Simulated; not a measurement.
## K2NaMnF6: the g tensor from first principles

Aim: the g tensor that the resonance of K2NaMnF6 should show and the anisotropy of its spins, with the hyperfine coupling at the magnetic ion.

Calculated with an electronic-structure code; DFT, PBE+U, plane-wave PAW, PAW set soft_2, collinear spin, scalar-relativistic.

**1. Starting point**

It takes space group I4/mmm (No. 139, tetragonal). Conventional cell: a = 5.880 Å, b = 5.880 Å, c = 8.729 Å, α = 90.00°, β = 90.00°, γ = 90.00°. Nearest to Mn lie 6 F at 1.91 to 2.11 Å. Nearest to K lie 12 F at 2.94 to 3.02 Å. Nearest to Na lie 6 F at 2.25 to 2.26 Å. F has 1 Mn at 2.11 Å and 1 Na at 2.26 Å and 4 K at 2.94 Å nearest. Nearest to F lie 1 Mn at 1.91 Å and 1 Na at 2.25 Å and 4 K at 3.02 Å. Farther neighbours and most contacts between anions are not listed.

The structure is a relaxed one from the Materials Project, so its cell can be off by a few per cent.

The primitive cell that is run holds one Mn ion, whose images are parallel to it.

**2. Spin density and spin-orbit coupling**

One collinear run gives the spin density, also at the nuclei; a second pass then couples the two spin channels by spin-orbit coupling for several directions of the moment, which gives orbital moments and direction energies. U = 4 eV on Mn is meant to offset the tendency of semilocal functionals to spread the spin.

input.yaml reads:

```yaml
crystal:
  lattice:
    - [-2.939917, 2.939917, 4.364689]
    - [2.939917, -2.939917, 4.364689]
    - [2.939917, 2.939917, -4.364689]
  atoms:
    - { symbol: Mn, position: [0.0, 0.0, 0.0], spin: 4.0 }
    - { symbol: K, position: [0.75, 0.25, 0.5] }
    - { symbol: K, position: [0.25, 0.75, 0.5] }
    - { symbol: Na, position: [0.5, 0.5, 0.0] }
    - { symbol: F, position: [0.241573, 0.241573, 0.0] }
    - { symbol: F, position: [0.758427, 0.758427, 0.0] }
    - { symbol: F, position: [0.229097, 0.770903, 0.0] }
    - { symbol: F, position: [0.229097, 0.229097, 0.458194] }
    - { symbol: F, position: [0.770903, 0.770903, 0.541806] }
    - { symbol: F, position: [0.770903, 0.229097, 0.0] }
magnetization:
  spin_polarized: true
kpoints:
  mp_grid: { grid: [4, 4, 4] }
scf:
  lower_state_search: "off"
  occupations: { method: fermi_dirac, width: 0.01 }
hamiltonian:
  xc: pbe
  hubbard: [{ species: Mn, l: d, u_eff: 4 }]
output:
  efg:
    contact_densities: true
    quadrupole_moments_barn: { Mn: 0.33, K: 0.0603, Na: 0.104 }
  forces: true
  eigenstates:
    nscf_kmesh: { grid: [4, 4, 4] }
    top_band: c74
    magnetocrystalline_anisotropy:
      directions:
# [... lines on directions and stored grids left out ...]
```

On the command line:

```
$ dft run input.yaml --threads 2 --pin off --max-ram 5120MiB --backend cpu --events-out ev --progress --plain --runs-dir out
```

Numbers of over 12 decimals in the logs are rounded to 6 here.

What it wrote:

```text
[...]
Engine: dft, x86_64-unknown-linux-gnu
Pseudopotentials: kind: paw
Pseudopotential: Mn, paw, valence charge 15, recommended cutoff 420 eV (normal), Mn.paw
Pseudopotential: K, paw, valence charge 9, recommended cutoff 420 eV (normal), K.paw
Pseudopotential: Na, paw, valence charge 9, recommended cutoff 420 eV (normal), Na.paw
Pseudopotential: F, paw, valence charge 7, recommended cutoff 420 eV (normal), F.paw
Functional definition: PBE
  parameter kappa = 0.804
  parameter beta = 0.066725
  exchange = pbe_x(kappa = kappa, mu = beta*pi^2/3)
  correlation = pbe_c(beta = beta)
Crystal: 10 atoms, lattice volume = 150.898 Å³
Basis set: ecut = 420 eV, 2927 PW (Γ), exchange–correlation on 90×90×90 points (8 copies of the dense FFT grid, shifted against one another)
Bands: 54, of which v1, the nominal top of the filled ones, is band 42 counted from 1 (41 counted from 0)
Symmetry: 16 space group operations
Space group: I4/mmm (ITA 139), of the structure as read, at distance tolerance 5.3e-5 Å
Magnetic group: BNS 139.531 (UNI 1191), of the structure as read, at distance tolerance 5.3e-5 Å
k-points: 13 of 64
Non-local potential: Mn, projectors of the file, l = 0: 3, l = 1: 2, l = 2: 3, l = 3: 1
Non-local potential: K, projectors of the file, l = 0: 3, l = 1: 2, l = 2: 2
Non-local potential: Na, projectors of the file, l = 0: 3, l = 1: 2, l = 2: 1
Non-local potential: F, projectors of the file, l = 0: 2, l = 1: 2, l = 2: 1
PAW form: soft (Blöchl's): semilocal exchange-correlation on the pseudo side does not see the compensation charge
PAW one-centre angular grid: Mn, 590 points (default); XC on 64 Gauss nodes
PAW one-centre angular grid: K, 110 points (default); XC on 64 Gauss nodes
PAW one-centre angular grid: Na, 110 points (default); XC on 64 Gauss nodes
PAW one-centre angular grid: F, 110 points (default); XC on 64 Gauss nodes
Initial density: superposition of atomic densities (chi_scale 0.1, normalization cell, long waves kept (reshape's long-wave potential 0.01 eV rms))
Starting moments: Σ|m| = 4 μB on 1 of 10 sites
Initial wavefunctions: pseudopotential atomic-orbital guess
Functional: x = pbe(κ = 0.804, μ = 0.219515), c = pbe(β = 0.066725)
SCF iter   1: F=—  HF=-13339.195331 eV  |F-HF|=—  |Δ(HF+E_count)|=         —  Δρ=2.69e-1 (↑1.41e-1 ↓2.69e-1)  dr2=2.44e2  dr2_m=8.45e0  M=1.387 μB ∫|m|=1.485 μB  β_m=0.30  ethr=3.10e-3  ⟨swp⟩=7.7  Hψ=5973  notcnv=0  defer=8
preconditioner: auto → Kerker (q_TF=auto, 2.475 Å⁻¹)  [metal: Δε(μ)=0.023 eV  Ē_g=13.538 eV  σ=0.010 eV  W_gap=0.50  n_scr=34 (ndim 8)  ℏωp=24.2 eV  f_vac=0.006  D(μ)=13.93/eV (n_scr^D=168)]
spin=Collinear: Kerker preconditioning applied to the charge; magnetization (m = ρ↑ − ρ↓) channel mixes plain (no charge-response kernel on spin).
SCF iter   2: F=—  HF=-13323.195501 eV  |F-HF|=—  |Δ(HF+E_count)|=    1.60e1  Δρ=6.09e-2 (↑6.09e-2 ↓5.65e-2)  dr2=1.42e1  dr2_m=4.23e-1  M=4.000 μB ∫|m|=4.177 μB  β_m=0.30  ethr=3.10e-3  ⟨swp⟩=4.7  Hψ=4381  notcnv=0  defer=114
preconditioner: auto → Resta (q_TF=auto, 2.475 Å⁻¹)  ε∞=4.0  [insulator: Δε(μ)=0.586 eV  Ē_g=12.629 eV  σ=0.010 eV  W_gap=1.00  n_scr=34 (ndim 8)  ℏωp=21.8 eV  f_vac=0.007  D(μ)=0.00/eV (n_scr^D=0)  ε∞_Penn≈4.0]
spin=Collinear: Resta preconditioning applied to the charge; magnetization (m = ρ↑ − ρ↓) channel mixes plain (no charge-response kernel on spin).
SCF iter   3: F=—  HF=-13320.936666 eV  |F-HF|=—  |Δ(HF+E_count)|=    2.26e0  Δρ=3.75e-2 (↑3.22e-2 ↓3.75e-2)  dr2=5.59e0  dr2_m=2.83e-1  M=4.000 μB ∫|m|=4.218 μB  β_m=0.30  ethr=3.10e-3  ⟨swp⟩=3.3  Hψ=2972  notcnv=0  defer=163
Mixer restart at iter 3: flushing history
spin-set hold released at iteration 3 (the charge has settled, or the pull on large starting moments outlasts its swing): the magnetisation degrees of freedom join the quasi-Newton model from the next iteration; the mixer history was flushed
SCF iter   4: F=—  HF=-13320.194539 eV  |F-HF|=—  |Δ(HF+E_count)|=   7.42e-1  Δρ=2.23e-2 (↑1.80e-2 ↓2.23e-2)  dr2=1.91e0  dr2_m=2.15e-1  M=4.000 μB ∫|m|=4.260 μB  β_m=0.46  ethr=3.10e-3  ⟨swp⟩=3.6  Hψ=2894  notcnv=0  defer=155
SCF iter   5: F=—  HF=-13320.049865 eV  |F-HF|=—  |Δ(HF+E_count)|=   1.45e-1  Δρ=9.11e-3 (↑7.90e-3 ↓9.11e-3)  dr2=4.05e-1  dr2_m=3.08e-2  M=4.000 μB ∫|m|=4.244 μB  β_m=0.58  ethr=2.27e-3  ⟨swp⟩=3.0  Hψ=2540  notcnv=0  defer=154
SCF iter   6: F=—  HF=-13320.012929 eV  |F-HF|=—  |Δ(HF+E_count)|=   3.69e-2  Δρ=3.04e-3 (↑2.50e-3 ↓3.04e-3)  dr2=3.44e-2  dr2_m=1.39e-3  M=4.000 μB ∫|m|=4.224 μB  β_m=0.65  ethr=4.82e-4  ⟨swp⟩=3.3  Hψ=2503  notcnv=0  defer=154
SCF iter   7: F=—  HF=-13320.012942 eV  |F-HF|=—  |Δ(HF+E_count)|=   1.25e-5  Δρ=1.42e-3 (↑1.42e-3 ↓1.23e-3)  dr2=6.74e-3  dr2_m=5.83e-4  M=4.000 μB ∫|m|=4.211 μB  β_m=0.74  ethr=4.09e-5  ⟨swp⟩=3.1  Hψ=2211  notcnv=0  defer=154
SCF iter   8: F=—  HF=-13320.015232 eV  |F-HF|=—  |Δ(HF+E_count)|=   2.29e-3  Δρ=4.96e-4 (↑3.49e-4 ↓4.96e-4)  dr2=9.89e-4  dr2_m=3.76e-5  M=4.000 μB ∫|m|=4.206 μB  β_m=0.86  ethr=8.03e-6  ⟨swp⟩=2.5  Hψ=2185  notcnv=0  defer=157
SCF iter   9: F=—  HF=-13320.015562 eV  |F-HF|=—  |Δ(HF+E_count)|=   3.30e-4  Δρ=3.64e-4 (↑3.64e-4 ↓3.60e-4)  dr2=4.28e-4  dr2_m=3.60e-6  M=4.000 μB ∫|m|=4.203 μB  β_m=0.71  ethr=1.18e-6  ⟨swp⟩=2.1  Hψ=2211  notcnv=0  defer=157
SCF iter  10: F=—  HF=-13320.015474 eV  |F-HF|=—  |Δ(HF+E_count)|=   8.85e-5  Δρ=7.75e-5 (↑7.75e-5 ↓6.30e-5)  dr2=2.19e-5  dr2_m=3.52e-7  M=4.000 μB ∫|m|=4.203 μB  β_m=0.82  ethr=5.09e-7  ⟨swp⟩=2.0  Hψ=2166  notcnv=0  defer=157
SCF iter  11: F=—  HF=-13320.015651 eV  |F-HF|=—  |Δ(HF+E_count)|=   1.77e-4  Δρ=2.48e-5 (↑2.48e-5 ↓1.58e-5)  dr2=2.73e-6  dr2_m=1.34e-7  M=4.000 μB ∫|m|=4.203 μB  β_m=0.91  ethr=2.61e-8  ⟨swp⟩=2.0  Hψ=1846  notcnv=0  defer=157
SCF iter  12: F=—  HF=-13320.015652 eV  |F-HF|=—  |Δ(HF+E_count)|=   1.40e-6  Δρ=9.20e-6 (↑9.20e-6 ↓8.03e-6)  dr2=3.89e-7  dr2_m=3.28e-9  M=4.000 μB ∫|m|=4.203 μB  β_m=0.92  ethr=3.25e-9  ⟨swp⟩=2.0  Hψ=2243  notcnv=0  defer=157
SCF iter  13: F=-13320.015652 eV  HF=-13320.015652 eV  |F-HF|=4.99e-8  |Δ(HF+E_count)|=   4.12e-8  Δρ=5.05e-6 (↑5.05e-6 ↓2.86e-6)  dr2=8.10e-8  dr2_m=2.69e-9  M=4.000 μB ∫|m|=4.203 μB  ethr=1.19e-10  ⟨swp⟩=16.0  Hψ=10497  notcnv=0
SCF 1 converged in 13 iterations: F = -13320.015652 eV  dr2 = 8.10e-8
  greatest PAW one-centre occupation: 1.001 electrons in one spin orbital (limit 2), on the Mn atom at site 0 (counted from 0), in its partial waves of l = 1
NSCF: frozen V_eff on 13 k-points
Magnetocrystalline anisotropy: 0 of 13 k-points coupled
Magnetocrystalline anisotropy: 13 of 13 k-points coupled
SCF converged after 13 iterations
Magnetization: 4.0000 μB (44.0000 up, 40.0000 down)
Absolute magnetization: 4.2125 μB (∫|ρ↑−ρ↓|, with the PAW one-centre terms)
Spin contamination: 0.0392 ħ² per cell (⟨S²⟩ above its minimum at these occupations)
Per-site moments (μB) at R_I (Å): [(3.336373, 0.785821), (0.000298126, 1.213095), (0.000298126, 1.213095), (0.000609167, 0.929218), (0.054828, 0.869873), (0.054828, 0.869873), (-0.00264855, 0.785821), (-0.00264855, 0.785821), (-0.00264855, 0.785821), (-0.00264855, 0.785821)]
Free energy (F): -13320.015652 eV
Harris-Foulkes:  -13320.015652 eV  (|F-HF|=4.99e-8)
Internal energy: -13320.015652 eV  (E = F + TS)
E sigma→0 (E₀):  -13320.015652 eV
Fermi energy:    4.035149 eV
[...]
--- Forces (eV/Å), atoms counted from 1 ---
  atom   1  Mn     0.00000000    -0.00000000     0.00000000
  atom   2  K      0.00000000    -0.00000000     0.00000000
  atom   3  K     -0.00000000    -0.00000000    -0.00000000
  atom   4  Na     0.00000000    -0.00000000     0.00000000
  atom   5  F     -0.00000000    -0.00000000    -0.00451704
  atom   6  F      0.00000000    -0.00000000     0.00451704
  atom   7  F      0.19362608    -0.19362608     0.00000000
  atom   8  F     -0.19362608    -0.19362608     0.00000000
  atom   9  F      0.19362608     0.19362608    -0.00000000
  atom  10  F     -0.19362608     0.19362608    -0.00000000
  max |Σ_I F_I| component: 2.78e-17 eV/Å
--- PAW observables at the nuclei: V_zz in 10²¹ V/m², potentials from the cell's mean, atoms counted from 1 ---
  atom   1  Mn V_zz =    -9.510142   η = 0.0000   by run symmetry: allowed   C_q = -75.8849 MHz
            electrostatic potential = -3021.829165 V   contact ρ = 87791.000933 e/Å³   contact ρ_s (e/Å³): all electrons -3.465522, valence +4.885075
[...]
atom   5  F  V_zz =    +4.075575   η = 0.0000   by run symmetry: allowed
            electrostatic potential = -736.553261 V   contact ρ = 3126.963567 e/Å³   contact ρ_s (e/Å³): all electrons +0.472248, valence +0.588178
  atom   6  F  V_zz =    +4.075575   η = 0.0000   by run symmetry: allowed
            electrostatic potential = -736.553261 V   contact ρ = 3126.963567 e/Å³   contact ρ_s (e/Å³): all electrons +0.472248, valence +0.588178
[...]
atom   8  F  V_zz =    +9.999747   η = 0.0221   by run symmetry: allowed
            electrostatic potential = -735.472583 V   contact ρ = 3127.168369 e/Å³   contact ρ_s (e/Å³): all electrons +0.110016, valence +0.113307
  atom   9  F  V_zz =    +9.999747   η = 0.0221   by run symmetry: allowed
            electrostatic potential = -735.472583 V   contact ρ = 3127.168369 e/Å³   contact ρ_s (e/Å³): all electrons +0.110016, valence +0.113307
  atom  10  F  V_zz =    +9.999747   η = 0.0221   by run symmetry: allowed
            electrostatic potential = -735.472583 V   contact ρ = 3127.168369 e/Å³   contact ρ_s (e/Å³): all electrons +0.110016, valence +0.113307
--- Band table (eV; the first three rows and the last of 26) ---
[...]
Occupation matrices written to <dir>
```

Run time: 41 s. Hardware: 2 threads of AMD EPYC 9R45, shared host; peak memory 0.82 GiB.

The cell carries 4.00 μB, S = 2 on each ion. Mn (atom 1) has 6 F at 1.91 to 2.11 Å round it and 3.34 μB in its sphere.

The spin-orbit pass, by direction of the magnetisation (its table summed over the atoms):

```tsv
direction	energy (meV)	orbital moment (μB)	on atom 1 (μB)
[1 0 0]	0.0000	-0.0058	-0.0080
[0 1 0]	0.0000	-0.0058	-0.0080
[0 0 1]	-1.0944	-0.0302	-0.0364
[1 1 0]	-0.0006	-0.0058	-0.0081
[1 0 1]	-0.5477	-0.0180	-0.0222
[0 1 1]	-0.5477	-0.0180	-0.0222
[1 1 1]	-0.3655	-0.0140	-0.0175
```

With g(n) = 2.0023 + L(n)/S, L and S summed over the cell's ions (S = 2), fitted to a symmetric tensor and averaged over the point group, the principal values are:

```tsv
g	axis x	axis y	axis z
1.9872	0.00	0.00	1.00
1.9994	0.00	1.00	0.00
1.9994	1.00	0.00	0.00
```

The direction energies per ion, fitted to a tensor and divided by S(S − 1/2), give D = -2.94 cm⁻¹ (-88.2 GHz).

Isotropic hyperfine couplings from the spin density at the nuclei:

```tsv
atom	nucleus	atoms with this value	A_iso (MHz)
1	⁵⁵Mn	1	-141.7
5	¹⁹F	2	73.5
7	¹⁹F	4	17.1
4	²³Na	1	1.6
2	³⁹K	2	0.0
```

The ion's own value rests on core polarisation and comes out too small in this program at this level.

**3. Cost against result**

No level is known beforehand to be right for these quantities, so the functional, U, numerical settings and the positions are varied. All functionals run on PAW datasets made for PBE.

Times are on 2 threads of AMD EPYC 9R45, shared host.

```tsv
run	mesh	time	moment (μB)	g₁	g₂	g₃	D (MHz)	A_iso ⁵⁵Mn (MHz)	A_iso ¹⁹F (MHz)
PBE+U Mn 4 eV	4×4×4	41 s	4.00	1.9872	1.9994	1.9994	-88206	-141.7	73.5
PBE	4×4×4	39 s	4.00	1.9880	2.0004	2.0004	-97944	-138.9	86.8
PBE+U Mn 6 eV	4×4×4	39 s	4.00	1.9869	1.9989	1.9989	-83013	-142.2	67.8
r2SCAN	4×4×4	27 s	4.00	1.9905	2.0003	2.0003	-58286	-117.7	93.7
PBE+U Mn 4 eV, relaxed positions	4×4×4	39 s	4.00	1.9876	1.9996	1.9996	-88696	-138.4	74.7
PBE+U Mn 4 eV, cutoff 750 eV	4×4×4	46 s	4.00	1.9872	1.9994	1.9994	-87989	-141.6	73.6
```

**4. Results**

- spin: S = 2 on Mn (as for Mn³⁺ high-spin d⁴), 6 F at 1.91 to 2.11 Å
- g: ⊥ 1.9994, ∥ 1.9872
- D: -2.94 cm⁻¹ (-88.2 GHz)
- A_iso on Mn, atom 1: -141.7 MHz (⁵⁵Mn)
- A_iso on F, atom 5: 73.5 MHz (¹⁹F)
- A_iso on F, atom 7: 17.1 MHz (¹⁹F), unsettled: 14.2 to 26.6 over the runs
- A_iso on Na, atom 4: 1.6 MHz (²³Na), unsettled: 1.1 to 3.2 over the runs

In words: As a paramagnet of local spins, K2NaMnF6 has S = 2 on each ion and g = ⊥ 1.9994, ∥ 1.9872, with D = -2.94 cm⁻¹ (-88.2 GHz) (PBE+U Mn 4 eV); the run puts the contact coupling on Mn at -142 MHz. The shift is negative: in a shell less than half full the orbital moment opposes the spin. D < 0: the spin prefers the main axis. The mean g shift is -0.006 at U = 0 eV, -0.007 at U = 4 eV and -0.007 at U = 6 eV. The run with cutoff 750 eV moves g by less than 0.0001. Over the levels the principal g values move by up to 0.0036. Over the levels whose D holds up it spans -3.27 cm⁻¹ (-97.9 GHz) to -1.94 cm⁻¹ (-58.3 GHz). Relaxing the positions moves the mean g by +0.0002 and D from -88206 to -88696 MHz. Orbital moments are counted in the atomic spheres alone. The contact coupling of a d ion comes from core polarisation, which the runs underestimate, at times by more than half, by the functional and perhaps by the program's treatment of the core; the orbital part of the hyperfine coupling isn't included. The parallel pattern is a device, not a claim about the crystal's order. In it the couplings also hold the fields sent by neighbouring ions, which cancel in part in other patterns, so they aren't those of a dilute ion. In a concentrated magnet the direction energies also hold anisotropic exchange.

[Logs are printed without paths, hosts, clocks, repeated set-up lines and the standing remarks that a program may print on its own settings, such as how far it seeks lower states.]

[Hosts, paths, dates, database ids (printed as entryN), source tags and the programs' standing remarks are cut or masked in the printed files.]

[A later check with an all-electron program, on Mn²⁺ in one crystal, gave about the same coupling, so for Mn the shortfall against experiment is probably not the program's treatment of the core; other ions were not checked so.]
